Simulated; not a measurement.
# NiH (Fm-3m): Grüneisen parameters

Aim: how the phonons of NiH (Fm-3m) shift with volume, and the thermal expansion that follows.

Program: an electronic-structure code. Level of theory: DFT PBEsol, scalar-relativistic, plane waves, PAW; PAW set soft_1. Results are calculated unless marked as measured.

## 1. Starting point

Symmetry: Fm-3m, No. 225, cubic system. The conventional cell has a = 3.670 Å, b = 3.670 Å, c = 3.670 Å, α = 90.00°, β = 90.00°, γ = 90.00°. Nearest to Ni lie 6 H at 1.83 Å. Nearest to H lie 6 Ni at 1.83 Å. Farther neighbours are not listed.

As a file:

```cif
data_structure
_symmetry_space_group_name_H-M 'P 1'
_symmetry_Int_Tables_number 1
_cell_length_a 2.5950
_cell_length_b 2.5950
_cell_length_c 2.5950
_cell_angle_alpha 60.000
_cell_angle_beta 60.000
_cell_angle_gamma 60.000
_cell_volume 12.36
loop_
_atom_site_label
_atom_site_type_symbol
_atom_site_fract_x
_atom_site_fract_y
_atom_site_fract_z
_atom_site_occupancy
Ni1 Ni 0.00000 0.00000 0.00000 1
H2 H 0.50000 0.50000 0.50000 1
```

## 2. The dispersion

The cell comes from relaxations at this level that are not shown. Stability and thermal properties need the whole zone. Linear response on a 4×4×4 q mesh gives force constants as far as a supercell of that size would.

The input, input.yaml:

```yaml
crystal:
  lattice:
    - [0.0, 1.834965897, 1.834965897]
    - [1.834965897, 0.0, 1.834965897]
    - [1.834965897, 1.834965897, 0.0]
  atoms:
    - { symbol: Ni, position: [0.0, 0.0, 0.0] }
    - { symbol: H, position: [0.5, 0.5, 0.5] }
kpoints:
  mp_grid: { grid: [20, 20, 20] }
hamiltonian:
  xc: pbesol
  pseudopotentials: { kind: paw, paw: { folder: soft_1 }, xc_functional: pbe }
scf:
  occupations: { method: methfessel_paxton, width: 0.2 }
output:
  eigenvalues: true
phonons:
  method: dfpt
  qmesh: [4, 4, 4]
  temperatures: { t_max: 1000, t_step: 50 }
  qpath:
    path:
      - [[0.0, 0.0, 0.0], [0.5, 0.0, 0.5], [0.625, 0.25, 0.625]]
      - [[0.375, 0.375, 0.75], [0.0, 0.0, 0.0], [0.5, 0.5, 0.5], [0.5, 0.25, 0.75], [0.5, 0.0, 0.5]]
    npoints: 10
```

On the command line:

```bash
$ dft run input.yaml --threads 4 --pin off --max-ram 10240MiB --backend cpu --events-out ev --progress --plain --runs-dir out
```

Numbers of over 12 decimals in the logs are rounded to 6 here.

The log of the run:

```text
Engine: dft, aarch64-unknown-linux-gnu
Pseudopotentials: kind: paw
Pseudopotential: Ni, paw, valence charge 18, recommended cutoff 420 eV (normal), soft_1/Ni.paw
Pseudopotential: H, paw, valence charge 1, recommended cutoff 420 eV (normal), soft_1/H.paw
Functional definition: PBEsol
  exchange = pbesol_x
  correlation = pbesol_c
Crystal: 2 atoms, lattice volume = 12.357 Å³
Basis set: ecut = 420 eV, 259 PW (Γ), exchange–correlation on 36×36×36 points (8 copies of the dense FFT grid, shifted against one another)
Bands: 14, of which v1, the nominal top of the filled ones, is band 10 counted from 1 (9 counted from 0)
Symmetry: 48 space group operations
k-points: 256 of 8000
Non-local potential: Ni, projectors of the file, l = 0: 3, l = 1: 2, l = 2: 3, l = 3: 1
Non-local potential: H, projectors of the file, l = 0: 2, l = 1: 1
PAW form: soft (Blöchl's): semilocal exchange-correlation on the pseudo side does not see the compensation charge
PAW frozen core: Ni, regenerated for the run's functional, and the local potential with it (the file was generated under x = pbe(κ = 0.804, μ = 0.219515), c = pbe(β = 0.066725))
PAW one-centre angular grid: Ni, 590 points (default); XC on 64 Gauss nodes
PAW one-centre angular grid: H, 110 points (default); XC on 64 Gauss nodes
Initial density: superposition of atomic densities (chi_scale 0.1, normalization cell, long waves kept (reshape's long-wave potential 0.00 eV rms))
Initial wavefunctions: pseudopotential atomic-orbital guess
Functional: x = pbesol(κ = 0.804, μ = 0.123457), c = pbesol(β = 0.046)
SCF iter   1: F=—  HF=-5820.895683 eV  |F-HF|=—  |Δ(HF+E_count)|=         —  Δρ=2.40e-2  dr2=4.26e-2  ethr=3.10e-3  ⟨swp⟩=3.4  Hψ=15705  notcnv=0
preconditioner: auto → none  [metal: Δε(μ)=0.039 eV  Ē_g=14.479 eV  σ=0.200 eV  W_gap=0.16  n_scr=0 (ndim 8)  ℏωp=35.0 eV  f_vac=0.000  D(μ)=0.66/eV (n_scr^D=8)]
SCF iter   2: F=—  HF=-5820.865620 eV  |F-HF|=—  |Δ(HF+E_count)|=   3.01e-2  S|Δr|=    0.00e0  Δρ=1.05e-2  dr2=5.95e-3  ethr=2.24e-4  ⟨swp⟩=2.4  Hψ=7537  notcnv=0  defer=15
SCF iter   3: F=—  HF=-5820.861624 eV  |F-HF|=—  |Δ(HF+E_count)|=   4.00e-3  S|Δr|=    0.00e0  Δρ=4.27e-3  dr2=1.38e-3  ethr=3.13e-5  ⟨swp⟩=2.0  Hψ=6018  notcnv=0  defer=15
SCF iter   4: F=—  HF=-5820.861651 eV  |F-HF|=—  |Δ(HF+E_count)|=   2.72e-5  S|Δr|=    0.00e0  Δρ=3.39e-4  dr2=1.00e-5  ethr=7.24e-6  ⟨swp⟩=2.7  Hψ=5664  notcnv=0  defer=15
SCF iter   5: F=—  HF=-5820.861649 eV  |F-HF|=—  |Δ(HF+E_count)|=   1.68e-6  S|Δr|=    0.00e0  Δρ=2.62e-5  dr2=5.84e-8  ethr=5.26e-8  ⟨swp⟩=2.1  Hψ=4850  notcnv=0  defer=15
SCF iter   6: F=—  HF=-5820.861642 eV  |F-HF|=—  |Δ(HF+E_count)|=   6.78e-6  S|Δr|=    0.00e0  Δρ=2.53e-6  dr2=5.35e-10  ethr=3.07e-10  ⟨swp⟩=2.3  Hψ=6033  notcnv=0  defer=15
SCF iter   7: F=-5820.861642 eV  HF=-5820.861642 eV  |F-HF|=9.09e-13  |Δ(HF+E_count)|=  4.64e-11  S|Δr|=    0.00e0  Δρ=1.44e-7  dr2=8.96e-13  ethr=1.00e-12  ⟨swp⟩=5.7  Hψ=17980  notcnv=0
SCF 1 converged in 7 iterations: F = -5820.861642 eV  dr2 = 8.96e-13
  greatest PAW one-centre occupation: 1.001 electrons in one spin orbital (limit 2), on the Ni atom at site 0 (counted from 0), in its partial waves of l = 1
phonons: the bands overlap, so this run is a metal and interpolates without the dipole-dipole term. If the crystal is really an insulator or semiconductor, its LO-TO splitting is missing
NSCF: frozen V_eff on 256 k-points
NSCF: frozen V_eff on 641 k-points
DFPT response loops at q = (0, 0, 0) (fractional): preconditioner auto → Kerker (q_TF=auto, 2.931 Å⁻¹) (partly filled bands, converged f_vac=0.000); β = 1.00, the filter's whole step (`scf.mixing.beta` (0.50) is not read by the response loops under this deck's `scf.mixing.preconditioner`; to damp them name `kerker` or `kerker_dos`, under which they read `scf.mixing.beta`, and type it under 1.00, their step now; both keys bind the ground state too); Broyden in place of MSR1
NSCF: frozen V_eff on 8400 k-points
DFPT response loops at q = (0, 0, 0.25) (fractional): mixed as the last ones told, above
NSCF: frozen V_eff on 4224 k-points
DFPT response loops at q = (0, 0, -0.5) (fractional): mixed as the last ones told, above
NSCF: frozen V_eff on 4420 k-points
DFPT response loops at q = (0, 0.25, 0.25) (fractional): mixed as the last ones told, above
NSCF: frozen V_eff on 16000 k-points
DFPT response loops at q = (0, 0.25, -0.5) (fractional): mixed as the last ones told, above
NSCF: frozen V_eff on 8400 k-points
DFPT response loops at q = (0, 0.25, -0.25) (fractional): mixed as the last ones told, above
NSCF: frozen V_eff on 2332 k-points
DFPT response loops at q = (0, -0.5, -0.5) (fractional): mixed as the last ones told, above
NSCF: frozen V_eff on 4420 k-points
DFPT response loops at q = (0.25, -0.5, -0.25) (fractional): mixed as the last ones told, above
SCF converged after 7 iterations
Stability not checked: this state was not tested for a lower state beside it, because cold or Methfessel-Paxton smearing, or corrected tetrahedra, fill the levels in a way that the test cannot read (fill_not_monotonic; see scf.lower_state_search)
Free energy (F): -5820.861642 eV
Harris-Foulkes:  -5820.861642 eV  (|F-HF|=9.09e-13)
Internal energy: -5820.864864 eV  (E = F + TS)
E sigma→0 (E₀):  -5820.862448 eV
Entropy (-TS):   0.003222 eV (1.611 meV/atom)
Fermi energy:    17.208886 eV
--- Per-component energies (eV) ---
  E_band       = -292.112367
  E_kinetic    = 356.275380
  E_local      = -2858.365324  (includes V_loc(G=0)·N_el)
  E_nonlocal   = -113.584538
  E_hartree    = 1541.631867
  E_xc         = -121.863880
  E_vxc        = -158.053999  (∫ρ·V_xc dr)
  E_paw        = -1624.891361  (= ΣΔE_a)
  E_vpaw       = -601.647579  (= ΣTr[D̂ρ^β])
  E_aug_tail   = -0.000110  (compensation charges beyond the density's cutoff)
  E_ewald      = -3000.264187
  E_core_change = 0.197289  (= ΣΔE_core)
  E_smearing   = 0.003222  (= −TS)
  E_closure    = -0.000000  (closes the sum)
  Σ components = -5820.861642   (vs F -5820.861642, Δ=0.00e0)
--- Band table (eV; the first three rows and the last of 256) ---
  k-point 0: bands = [... 6 lower, 15.1016, 15.1016, 15.9746, 15.9746, 32.2990, 38.3470, 38.5015, 38.5015]
  k-point 1: bands = [... 6 lower, 15.1217, 15.1217, 15.9621, 15.9621, 31.8295, 37.7665, 38.4283, 38.4283]
  k-point 2: bands = [... 6 lower, 15.1737, 15.1737, 15.9337, 15.9337, 30.6435, 36.5287, 38.2462, 38.2462]
  k-point 255: bands = [... 6 lower, 14.2270, 15.7351, 16.9565, 20.5062, 22.6027, 22.6027, 25.1129, 40.1064]
--- Phonons (Γ-DFPT): 2 representative perturbations + reference (Σ response iterations 7) ---
  ASR residual: 9.985e-5 → 0.000e0 eV/Å²; symmetrization residual: 4.212e-8 eV/Å²
  ASR residual per site (eV/Å²): 9.98e-5 4.69e-6
  Γ frequencies (cm⁻¹): 0.00 0.00 0.00 593.74 593.74 593.74
--- Phonons (arbitrary-q DFPT): 8 irreducible q on the 4×4×4 mesh ---
  q = [0.0000, 0.0000, 0.0000] (star 1, of the zone-centre solve; hermiticity 6.56e-8, symmetrization 1.37e-11): -0.00 -0.00 -0.00 593.74 593.74 593.74
  q = [0.0000, 0.0000, 0.2500] (star 8, 2 solved perturbations on 4200 of 8000 k-point pairs; hermiticity 3.08e-8, symmetrization 3.02e-12): 106.61 106.61 206.34 657.90 657.90 795.39
  q = [0.0000, 0.0000, -0.5000] (star 4, 2 solved perturbations on 2112 of 8000 k-point pairs; hermiticity 9.82e-14, symmetrization 9.00e-13): 148.38 148.38 290.98 729.33 729.33 975.06
  q = [0.0000, 0.2500, 0.2500] (star 6, 4 solved perturbations in 6840 linear systems a pass and spin channel, the states on 2210 of 8000 k-point pairs; hermiticity 1.67e-8, symmetrization 2.22e-13): 132.53 132.53 205.79 617.25 617.25 800.08
  q = [0.0000, 0.2500, -0.5000] (star 24, 4 solved perturbations in 24400 linear systems a pass and spin channel, the states on 8000 of 8000 k-point pairs; hermiticity 1.41e-8, symmetrization 2.59e-13): 168.28 189.57 257.08 676.41 721.99 838.66
  q = [0.0000, 0.2500, -0.2500] (star 12, 4 solved perturbations in 12820 linear systems a pass and spin channel, the states on 4200 of 8000 k-point pairs; hermiticity 1.97e-8, symmetrization 1.48e-13): 144.38 177.33 251.61 679.03 709.27 884.61
  q = [0.0000, -0.5000, -0.5000] (star 3, 4 solved perturbations in 3614 linear systems a pass and spin channel, the states on 1166 of 8000 k-point pairs; hermiticity 1.02e-8, symmetrization 1.01e-13): 189.17 189.17 252.48 645.94 645.94 786.71
  q = [0.2500, -0.5000, -0.2500] (star 6, 4 solved perturbations in 6652 linear systems a pass and spin channel, the states on 2210 of 8000 k-point pairs; hermiticity 2.15e-8, symmetrization 7.24e-13): 211.94 222.12 222.12 736.25 736.25 783.89
  sum rule: each row above includes the acoustic sum rule's correction from the zone centre's row sums; it moved no ω² by more than (1.12 cm⁻¹)²
  mesh force constants: q→R imaginary residual 9.72e-19; ASR residual 9.985e-5 → 0.000e0 eV/Å²; symmetrization residual 8.882e-15 eV/Å²
  interpolated dispersion: 62 rows × 6 modes
  density of states and harmonic sums: on the 32×32×32 q-mesh, interpolated from the force constants of a 4×4×4 supercell (no non-analytic term)
  largest difference from the sums on the solved wave vectors: F 1.07e-2 eV, S 1.47e-5 and C_V 4.03e-6 eV/K
  zero-point energy: 0.171916 eV/cell   skipped modes (ω ≤ 0): 3   left out of the sums: 1.53e-5 of the cell's modes: C_V's classical limit lies that fraction below 3 k_B per atom; for a crystal, a wire or a layer, F and S can be off by more, and a phonons.interpolated_qmesh denser along its periods is the remedy for the sampling
```

The job ended after 5.1 min (4 threads of Arm Neoverse V1, shared host; peak memory 3.8 GiB; 19 min of CPU time).

This run has no spin polarisation, although Ni can carry a moment.

Numbers from this step:

```yaml
volume_per_atom: 6.179 Å³
gap_on_the_k_mesh: 0 eV
sum_rule_residual_before_enforcement: 9.98e-5 eV/Å²
lowest_frequency_on_the_path: 0 cm⁻¹
point_group: m-3m
highest_frequency_on_the_path_or_at_a_solved_wavevector: 975.1 cm⁻¹
mean_frequency: 462.2 cm⁻¹
debye_temperature_second_moment: 1006 K
logarithmic_mean_frequency: 363.4 cm⁻¹
highest_optical_mode_at_the_zone_centre_no_lo_to_term: 593.7 cm⁻¹
lowest_optical_zone_centre_mode: 593.7 cm⁻¹
lowest_mode_on_the_q_mesh_acoustic_modes_at_gamma_apart: 106.6 cm⁻¹
zero_point_energy_per_atom: 85.96 meV
heat_capacity_at_300_k: 16.50 J/(mol atoms K)
vibrational_entropy_at_300_k: 16.49 J/(mol atoms K)
edges_of_the_widest_gap_between_branches_on_path_and_mesh: 291, 593.7 cm⁻¹
```

Frequencies (cm⁻¹) solved at each irreducible wavevector; negative means imaginary. Frequencies by wavevector, by row:

```csv
q in reciprocal lattice units,star,mode 1,mode 2,mode 3,mode 4,mode 5,mode 6
0 0 0,1,0,0,0,593.7,593.7,593.7
0 0 0.25,8,106.6,106.6,206.3,657.9,657.9,795.4
0 0 -0.5,4,148.4,148.4,291,729.3,729.3,975.1
0 0.25 0.25,6,132.5,132.5,205.8,617.2,617.2,800.1
0 0.25 -0.5,24,168.3,189.6,257.1,676.4,722,838.7
0 0.25 -0.25,12,144.4,177.3,251.6,679,709.3,884.6
0 -0.5 -0.5,3,189.2,189.2,252.5,645.9,645.9,786.7
0.25 -0.5 -0.25,6,211.9,222.1,222.1,736.2,736.2,783.9
```

Symmetry leaves 8 wavevectors to solve. The lowest mode among them, the acoustic zeros apart, lies at q = (0, 0, 0.25) and is real, 107 cm⁻¹.

## 3. Relaxing at another volume, volume ratio 0.97

The volume is scaled by 0.97 and held; symmetry leaves nothing to relax, so this is a single point. The modes can then be followed against volume.

input.yaml, the sections that differ from step 2:

```yaml
crystal:
  lattice:
    - [0.0, 1.8164296207, 1.8164296207]
    - [1.8164296207, 0.0, 1.8164296207]
    - [1.8164296207, 1.8164296207, 0.0]
  atoms:
    - { symbol: Ni, position: [0.0, 0.0, 0.0] }
    - { symbol: H, position: [0.5, 0.5, 0.5] }
output:
  forces: true
  stress: true
  eigenvalues: true
  write_density: true
  write_potential: true
  elf: true
  volumetric_format: npy
# kpoints, hamiltonian, scf: as in step 2
# phonons: removed
```

The log of the run:

```text
[...]
Crystal: 2 atoms, lattice volume = 11.986 Å³
Basis set: ecut = 420 eV, 259 PW (Γ), exchange–correlation on 36×36×36 points (8 copies of the dense FFT grid, shifted against one another)
Bands: 14, of which v1, the nominal top of the filled ones, is band 10 counted from 1 (9 counted from 0)
Symmetry: 48 space group operations
[...]
k-points: 256 of 8000
[...]
--- Band table (eV; the first three rows and the last of 256) ---
  k-point 0: bands = [... 6 lower, 15.6844, 15.6844, 16.6022, 16.6022, 33.3363, 39.2290, 39.5347, 39.5347]
  k-point 1: bands = [... 6 lower, 15.7055, 15.7055, 16.5891, 16.5891, 32.8451, 38.7199, 39.4650, 39.4650]
  k-point 2: bands = [... 6 lower, 15.7599, 15.7599, 16.5590, 16.5590, 31.6162, 37.5101, 39.2924, 39.2924]
  k-point 255: bands = [... 6 lower, 14.7698, 16.3505, 17.6281, 21.3033, 23.3916, 23.3916, 26.0363, 41.3412]
[key lines of the parts left out:]
SCF converged after 6 iterations
Free energy (F): -5820.853412 eV
Fermi energy:    17.891696 eV
P = ⅓ Tr σ = 7.3222 GPa (73.222 kbar)
```

The job ended after 1.2 s (4 threads; peak memory 0.32 GiB; 4 s of CPU time).

Numbers from this step:

```
pressure        : 7.322 GPa
volume per atom : 5.993 Å³
```

Electrostatic potential energy in the ac plane of the conventional cell at fractional y = 0.000, with atoms of Ni and H within 0.2 Å of it. With pseudopotentials it is smooth inside the atoms' cores, unlike the true potential.

Ten even steps from '0' (-15 eV) to '9' (31 eV), each cell a mean:
```
86236520365237
42246654666323
22466666666632
55666433456665
66664222235666
24652267524663
02652489723640
03652378623652
46663234224665
66666322246666
34566655566643
22356666666422
75246632465226
97236400265248
```
Columns run along a (3.6 Å; values clipped at the 3rd and 97th percentile), rows up along c (3.6 Å), edges of the conventional cell, whose origin can differ from the input's. Atoms in or near the plane, at fractional coordinates: Ni at (0.00, 0.00), Ni at (0.50, 0.50), H at (0.50, 0.00), H at (0.00, 0.50).

Valence density in the ac plane of the conventional cell at fractional y = 0.000, with atoms of Ni and H within 0.2 Å of it. It is the smooth field of the valence electrons, not physical close to the nuclei.

Ten steps, logarithmic in the rise over the least value, from '0' (0 e/Å³) to '9' (54 e/Å³), each cell a mean:
```
97410011100258
65200000000135
22000000000012
00000011100000
00000244310000
11002578731001
21002699841001
11002589741001
00001356520000
00000122200000
11000000000001
43100000000024
87310011100257
98410012100269
```
Columns run along a (3.6 Å), rows up along c (3.6 Å), edges of the conventional cell, whose origin can differ from the input's. Atoms in or near the plane, at fractional coordinates: Ni at (0.00, 0.00), Ni at (0.50, 0.50), H at (0.50, 0.00), H at (0.00, 0.50).

ELF in the ac plane of the conventional cell at fractional y = 0.000, with atoms of Ni and H within 0.2 Å of it. It is the smooth field of the valence electrons, not physical close to the nuclei.

Ten even steps from '_' (0.17) to '@' (0.95), each cell a mean:
```
%%**..__..++%%@@##--____--##
==::____..--++**==::____..--
__________........__________
____________________________
==--::______..::..______::--
%%##--____::**##++..__..==##
@@%%==____==%%@@##::__..**@@
@@##--____--##%%**..__..++%%
**==::____..--==::____..--++
....____________________....
____________________________
::..______::--==--::______..
##++..__..==##%%##--____::**
@@##::__..**@@@@%%==____==%%
```
Columns run along a (3.6 Å), rows up along c (3.6 Å), edges of the conventional cell, whose origin can differ from the input's. Atoms in or near the plane, at fractional coordinates: Ni at (0.00, 0.00), Ni at (0.50, 0.50), H at (0.50, 0.00), H at (0.00, 0.50).

## 4. Phonons at the other volume, volume ratio 0.97

The phonons are repeated at this volume on the same k and q meshes.

input.yaml, the sections that differ from step 3:

```yaml
output:
  eigenvalues: true
phonons:
  method: dfpt
  qmesh: [4, 4, 4]
  temperatures: { t_max: 1000, t_step: 50 }
  qpath:
    path:
      - [[0.0, 0.0, 0.0], [0.5, 0.0, 0.5], [0.625, 0.25, 0.625]]
      - [[0.375, 0.375, 0.75], [0.0, 0.0, 0.0], [0.5, 0.5, 0.5], [0.5, 0.25, 0.75], [0.5, 0.0, 0.5]]
    npoints: 10
# crystal, kpoints, hamiltonian, scf: as in step 3
```

The log of the run:

```text
[...]
Crystal: 2 atoms, lattice volume = 11.986 Å³
Basis set: ecut = 420 eV, 259 PW (Γ), exchange–correlation on 36×36×36 points (8 copies of the dense FFT grid, shifted against one another)
Bands: 14, of which v1, the nominal top of the filled ones, is band 10 counted from 1 (9 counted from 0)
Symmetry: 48 space group operations
k-points: 256 of 8000
[...]
SCF iter   1: F=—  HF=-5820.885428 eV  |F-HF|=—  |Δ(HF+E_count)|=         —  Δρ=2.25e-2  dr2=3.26e-2  ethr=3.10e-3  ⟨swp⟩=3.3  Hψ=15588  notcnv=0
[...]
SCF iter   8: F=-5820.853412 eV  HF=-5820.853412 eV  |F-HF|=0.00e0  |Δ(HF+E_count)|=  9.09e-13  S|Δr|=    0.00e0  Δρ=3.03e-8  dr2=3.51e-14  ethr=1.00e-12  ⟨swp⟩=6.3  Hψ=15469  notcnv=0
SCF 1 converged in 8 iterations: F = -5820.853412 eV  dr2 = 3.51e-14
[...]
NSCF: frozen V_eff on 256 k-points
[...]
SCF converged after 8 iterations
[...]
Free energy (F): -5820.853412 eV
[...]
Internal energy: -5820.856356 eV  (E = F + TS)
E sigma→0 (E₀):  -5820.854148 eV
Entropy (-TS):   0.002944 eV (1.472 meV/atom)
Fermi energy:    17.891663 eV
[...]
--- Band table (eV; the first three rows and the last of 256) ---
  k-point 0: bands = [... 6 lower, 15.6844, 15.6844, 16.6022, 16.6022, 33.3364, 39.2290, 39.5347, 39.5347]
  k-point 1: bands = [... 6 lower, 15.7054, 15.7054, 16.5891, 16.5891, 32.8451, 38.7199, 39.4650, 39.4650]
  k-point 2: bands = [... 6 lower, 15.7599, 15.7599, 16.5590, 16.5590, 31.6162, 37.5101, 39.2924, 39.2924]
  k-point 255: bands = [... 6 lower, 14.7698, 16.3505, 17.6280, 21.3033, 23.3916, 23.3916, 26.0363, 41.3412]
[...]
ASR residual: 1.965e-5 → 0.000e0 eV/Å²; symmetrization residual: 2.792e-8 eV/Å²
  ASR residual per site (eV/Å²): 1.96e-5 1.72e-6
  Γ frequencies (cm⁻¹): 0.00 0.00 0.00 656.35 656.35 656.35
--- Phonons (arbitrary-q DFPT): 8 irreducible q on the 4×4×4 mesh ---
[...]
interpolated dispersion: 62 rows × 6 modes
[...]
```

The job ended after 4.9 min (4 threads; peak memory 3.8 GiB).

This step gave:

```yaml
sum_rule_residual_before_enforcement: 1.96e-5 eV/Å²
highest_frequency_on_the_path_or_at_a_solved_wavevector: 1028 cm⁻¹
mean_frequency: 496.1 cm⁻¹
debye_temperature_second_moment: 1080 K
logarithmic_mean_frequency: 389 cm⁻¹
highest_optical_mode_at_the_zone_centre_no_lo_to_term: 656.4 cm⁻¹
lowest_optical_zone_centre_mode: 656.4 cm⁻¹
lowest_mode_on_the_q_mesh_acoustic_modes_at_gamma_apart: 113.6 cm⁻¹
zero_point_energy_per_atom: 92.26 meV
heat_capacity_at_300_k: 15.78 J/(mol atoms K)
vibrational_entropy_at_300_k: 15.43 J/(mol atoms K)
edges_of_the_widest_gap_between_branches_on_path_and_mesh: 309.7, 656.4 cm⁻¹
```

Frequencies (cm⁻¹) solved at each irreducible wavevector; negative means imaginary. Frequencies by wavevector, by row:

```csv
q in reciprocal lattice units,star,mode 1,mode 2,mode 3,mode 4,mode 5,mode 6
0 0 0,1,0,0,0,656.4,656.4,656.4
0 0 0.25,8,113.6,113.6,220.3,716.6,716.6,851.3
0 0 -0.5,4,158.3,158.3,309.7,784.3,784.3,1028
0 0.25 0.25,6,139.6,139.6,219.6,677.7,677.7,853.9
0 0.25 -0.5,24,179.2,202.1,273.1,733,777.1,891.8
0 0.25 -0.25,12,155.1,188.9,267.7,735.9,764.7,938.2
0 -0.5 -0.5,3,199.4,199.4,267.2,703.8,703.8,839.8
0.25 -0.5 -0.25,6,224.8,235.8,235.8,790.5,790.5,838
```

The highest optical mode at the zone centre (no LO-TO term) is 656.4 cm⁻¹, +62.6 cm⁻¹ against the base run.

[end of part 1 of 2]

[Logs are printed without paths, hosts, clocks, repeated set-up lines and the standing remarks that a program may print on its own settings, such as how far it seeks lower states.]

[Hosts, paths, dates, database ids (printed as entryN), source tags and the programs' standing remarks are cut or masked in the printed files.]
